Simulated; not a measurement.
## Polymorphs of AgI told apart by optics

Method, alike for all: unnamed code, PBE, independent particles, without spin-orbit coupling, line width 0.1 eV (Gaussian).

Structure 1:

It takes space group P6_3mc (No. 186, hexagonal). The conventional cell has a = 4.590 Å, b = 4.590 Å, c = 7.520 Å, α = 90.00°, β = 90.00°, γ = 120.00°. Around I on site b lie 4 Ag at 2.78 to 2.82 Å. Ag on site b is surrounded by 4 I at 2.78 to 2.82 Å.

Structure 2:

It takes space group F-43m (No. 216, cubic). The conventional cell has a = 6.473 Å, b = 6.473 Å, c = 6.473 Å, α = 90.00°, β = 90.00°, γ = 90.00°. I on site c has 4 Ag at 2.80 Å as nearest neighbours. Ag on site a is surrounded by 4 I at 2.80 Å.

Spectrum A:

(E (eV), Im ε): (0.00, 0.00), (0.50, 0.00), (1.00, 0.00), (1.50, 0.60), (2.00, 1.04), (2.50, 1.19), (3.00, 1.49), (3.50, 2.91), (4.00, 4.85), (4.50, 4.56), (5.00, 4.32), (5.50, 4.68), (6.00, 9.26), (6.50, 7.39), (7.00, 8.08), (7.50, 6.45), (8.00, 4.63)

Spectrum B:

```
E (eV)   Im ε
  0.00   0.00
  0.50   0.00
  1.00   0.00
  1.50   0.70
  2.00   1.14
  2.50   1.39
  3.00   1.89
  3.50   4.06
  4.00   3.48
  4.50   3.03
  5.00   3.48
  5.50   9.75
  6.00   5.58
  6.50  10.19
  7.00   8.59
  7.50   5.27
  8.00   5.02
```

Task: Which spectrum belongs to which structure?

Result: A is structure 1 (P6_3mc, 34.3 Å³ an atom): least direct gap 1.38 eV, ε∞ = 5.61 along the first axis, strongest peak along the first axis at 6.07 eV. B is structure 2 (F-43m, 33.9 Å³ an atom): least direct gap 1.34 eV, ε∞ = 5.76 along the first axis, strongest peak along the first axis at 5.43 eV.

Wall times in the study that this comes from, which may hold more runs than are used here (PBE, AgI, cutoff 420 eV), on shared hosts:

| run | atoms | k-mesh | dense mesh | hardware | wall time |
| --- | --- | --- | --- | --- | --- |
| SCF and bands | 4 | 6×6×3 | – | 4 threads of Arm Neoverse V1 | 7.4 s |
| SCF and optical response | 4 | 6×6×3 | 9×9×4 | 4 threads of Arm Neoverse V1 | 2.5 min |
| SCF and bands | 2 | 6×6×6 | – | 4 threads of Intel Xeon Platinum 8259CL at 2.50GHz (Skylake/Cascade Lake) | 3.3 s |
| SCF and optical response | 2 | 6×6×6 | 10×10×10 | 4 threads of Intel Xeon Platinum 8259CL at 2.50GHz (Skylake/Cascade Lake) | 28 s |

[Logs are printed without paths, hosts, clocks, repeated set-up lines and the standing remarks that a program may print on its own settings, such as how far it seeks lower states.]
